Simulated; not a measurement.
# Magnetic state of GdZn from several starts

Aim: find out whether GdZn carries moments, and which collinear order costs least.

Main program and level: unnamed code; LDA with U = 6 eV on Gd f; plane-wave spin-polarised DFT, collinear, default PAW files, self-consistent single point.

Report form: the programs' logs are mostly left out.

The database entry behind the starting cell differs from later determinations by our own check (about 0.4 % long), so it need not match the best structure at ambient conditions.

## 1. The starting structure

It takes space group Pm-3m (No. 221, cubic). The conventional cell has a = 3.618 Å, b = 3.618 Å, c = 3.618 Å, α = 90.00°, β = 90.00°, γ = 90.00°. Nearest to Gd lie 8 Zn at 3.13 Å. Zn has 8 Gd at 3.13 Å nearest. Farther neighbours are not listed.

As a file:

```cif
data_structure
_symmetry_space_group_name_H-M 'Pm-3m'
_symmetry_Int_Tables_number 221
_cell_length_a 3.6180
_cell_length_b 3.6180
_cell_length_c 3.6180
_cell_angle_alpha 90.000
_cell_angle_beta 90.000
_cell_angle_gamma 90.000
_cell_volume 47.36
loop_
_atom_site_label
_atom_site_type_symbol
_atom_site_symmetry_multiplicity
_atom_site_Wyckoff_symbol
_atom_site_fract_x
_atom_site_fract_y
_atom_site_fract_z
_atom_site_occupancy
Gd1 Gd 1 a 0.00000 0.00000 0.00000 1
Zn1 Zn 1 b 0.50000 0.50000 0.50000 1
```

## 2. Start 1: ferro +

The first start has every moment pointing the same way.

File input.yaml:

```yaml
crystal:
  lattice:
    - [3.618, 0.0, 0.0]
    - [0.0, 3.618, 0.0]
    - [0.0, 0.0, 3.618]
  atoms:
    - { symbol: Gd, position: [0.0, 0.0, 0.0], spin: 7.0 }
    - { symbol: Zn, position: [0.5, 0.5, 0.5] }
magnetization:
  spin_polarized: true
kpoints:
  mp_grid: { grid: [12, 12, 12] }
hamiltonian:
  xc: lda
  hubbard: { sites: [{ species: Gd, l: f, u_eff: 6.0 }] }
scf:
  occupations: { method: fermi_dirac, width: 0.15 }
  lower_state_search: "off"
checkpoint:
  write: ground.run
  compress: false
  write_wavefunctions: false
  write_every: 100000
```

Run with:

```bash
dft run input.yaml --threads 2 --pin off --max-ram 5120MiB --backend cpu --events-out ev --progress --plain --runs-dir out
```

Elapsed: 11 s, on 2 threads of Arm Neoverse V1, shared host; peak memory 0.45 GiB.

Site moment by atom:

```
atom  site moment (μB)
 Gd1              7.25
 Zn2              0.04
```

The run ends ferromagnetic, with moments up to 7.25 μB.

## 3. Run 2 (antiferro q=(0,0,1/2) +−)

Wavevectors q are in fractions of the reciprocal vectors of the first cell as typed.

Now an order with opposed moments, at the same cutoff and smearing.

This order needs a doubled cell of 4 atoms.

input.yaml, the sections that differ from step 2:

```yaml
crystal:
  lattice:
    - [3.618, 0.0, 0.0]
    - [0.0, 3.618, 0.0]
    - [0.0, 0.0, 7.236]
  atoms:
    - { symbol: Gd, position: [0.0, 0.0, 0.0], spin: 7.0 }
    - { symbol: Gd, position: [0.0, 0.0, 0.5], spin: -7.0 }
    - { symbol: Zn, position: [0.5, 0.5, 0.25] }
    - { symbol: Zn, position: [0.5, 0.5, 0.75] }
kpoints:
  mp_grid: { grid: [12, 12, 6] }
# magnetization, hamiltonian, scf, checkpoint: as in step 2
```

Run time: 43 s. Hardware: 2 threads; peak memory 0.95 GiB; 85 s of CPU time.

Site moment by atom:

```
atom  site moment (μB)
 Gd1              7.21
 Gd2             -7.21
 Zn3              0.00
 Zn4              0.00
```

The run ends antiferromagnetic, with moments up to 7.21 μB, 7.94 meV an atom above the first run in free energy.

## 4. Run 3 (antiferro q=(0,1/2,1/2) +−)

The density is converged from the given moments; the state reached depends on that start.

This order needs a doubled cell of 4 atoms.

This run holds the same structure in another cell (b 3.618 → 7.236 Å, c 7.236 → 5.117 Å, α 90.0 → 45.0°).

input.yaml, the sections that differ from step 3:

```yaml
crystal:
  lattice:
    - [3.618, 0.0, 0.0]
    - [0.0, 7.236, 0.0]
    - [0.0, 3.618, 3.618]
  atoms:
    - { symbol: Gd, position: [0.0, 0.0, 0.0], spin: 7.0 }
    - { symbol: Gd, position: [0.0, 0.5, 0.0], spin: -7.0 }
    - { symbol: Zn, position: [0.5, 0.0, 0.5] }
    - { symbol: Zn, position: [0.5, 0.5, 0.5] }
kpoints:
  mp_grid: { grid: [12, 6, 12] }
# magnetization, hamiltonian, scf, checkpoint: as in step 3
```

Run time: 61 s. Hardware: 2 threads; peak memory 0.96 GiB; 2 min of CPU time.

Site moment by atom:

```
atom  site moment (μB)
 Gd1              7.19
 Gd2             -7.19
 Zn3              0.00
 Zn4              0.00
```

The run ends antiferromagnetic, with moments up to 7.19 μB, 12.3 meV an atom above the first run in free energy.

## 5. Run 4 (antiferro q=(1/2,1/2,1/2) +−)

A self-consistent run from these starting moments shows which magnetic state they lead to.

This order needs a doubled cell of 4 atoms.

This run holds the same structure in another cell (a 3.618 → 7.236 Å, b 7.236 → 5.117 Å, α 45.0 → 60.0°, β 90.0 → 45.0°, γ 90.0 → 45.0°).

input.yaml, the sections that differ from step 4:

```yaml
crystal:
  lattice:
    - [7.236, 0.0, 0.0]
    - [3.618, 3.618, 0.0]
    - [3.618, 0.0, 3.618]
  atoms:
    - { symbol: Gd, position: [0.0, 0.0, 0.0], spin: 7.0 }
    - { symbol: Gd, position: [0.5, 0.0, 0.0], spin: -7.0 }
    - { symbol: Zn, position: [0.75, 0.5, 0.5] }
    - { symbol: Zn, position: [0.25, 0.5, 0.5] }
kpoints:
  mp_grid: { grid: [6, 12, 12] }
# magnetization, hamiltonian, scf, checkpoint: as in step 4
```

Run time: 24 s. Hardware: 2 threads; peak memory 0.61 GiB.

The run ends antiferromagnetic, with moments up to 7.14 μB, 20.6 meV an atom above the first run in free energy.

## 6. Ranking

Lowest of the starts tried; no proof of the ground state. Ranking, by row:

```
                 typed order        final state  order kept  energy over the lowest (meV an atom)  energy (meV a magnetic atom)  largest moment (μB)  net moment (μB a cell)  atoms
                     ferro +      ferromagnetic         yes                                     0                             0                7.246                   7.575      2
    antiferro q=(0,0,1/2) +-  antiferromagnetic         yes                                 7.942                         15.88                7.209                       0      4
  antiferro q=(0,1/2,1/2) +-  antiferromagnetic         yes                                 12.31                         24.61                7.191                       0      4
antiferro q=(1/2,1/2,1/2) +-  antiferromagnetic         yes                                 20.64                         41.29                7.136                       0      4
```

## 7. Do the couplings give these energies?

Couplings from a run on the lowest state (constrained moments), for some of the shells:

```
 pair  distance (Å)  mean J (meV)  range within the shell (meV)
Gd–Gd          3.62          2.37                             0
Gd–Gd          5.12        -0.303                             0
Gd–Gd          6.27         0.186                             0
Gd–Gd          7.24        0.0495                             0
Gd–Gd          8.09        0.0731                             0
Gd–Gd          8.86        0.0791                             0
Gd–Gd         10.23        0.0971                             0
Gd–Gd         10.85       0.00589                          0.13
```

With E = −Σ J e·e over ordered pairs, summed pair by pair out to 11.44 Å, the orders cost (meV a magnetic atom):

```
                 typed order  self-consistent  from the couplings
                     ferro +              0.0                 0.0
    antiferro q=(0,0,1/2) +-             15.9                12.0
  antiferro q=(0,1/2,1/2) +-             24.6                19.8
antiferro q=(1/2,1/2,1/2) +-             41.3                35.3
```

## 8. Outcome

```json
{
 "lowest state found": "ferromagnetic (typed ferro +)",
 "largest site moment in that state": "7.25 μB",
 "net moment a cell in that state": "7.58 μB",
 "next state": "antiferromagnetic, 15.9 meV a magnetic atom higher"
}
```

In words: Of the runs that finished, the ferromagnetic state from the start «ferro +» lies lowest, with moments up to 7.25 μB, 16 meV a magnetic atom below the next, an antiferromagnetic state. The moments on Gd change by no more than 2 % between the orders, so they keep their size. The couplings rank the orders as the self-consistent runs do; the largest miss is 6.04 meV, on an order at 41.3 meV. These are free energies at a smearing of 0.15 eV.

What this leaves open: Only free energies at a smearing of 0.15 eV are compared; with states at the Fermi level the differences shift at zero width. Only the starts of this study were tried, which is no proof of the ground state: further patterns and wavevectors are not in the ranking. The cell is a database entry; whether it is the phase that this substance takes at low temperature was not checked, so the results belong to this structure alone. The program's own search for lower states was off in the run that this rests on. The 4f shell is half filled, so it carries no orbital moment to first order.

[Logs and program files are shortened in this print: banners, set-up blocks, solver, clock and traceback lines can be left out without a mark of their own.]

[Logs are printed without paths, hosts, clocks, repeated set-up lines and the standing remarks that a program may print on its own settings, such as how far it seeks lower states.]

[Hosts, paths, dates, database ids (printed as entryN), source tags and the programs' standing remarks are cut or masked in the printed files.]

[Where a cell is said to come from a database of computed structures, the database is the Materials Project.]
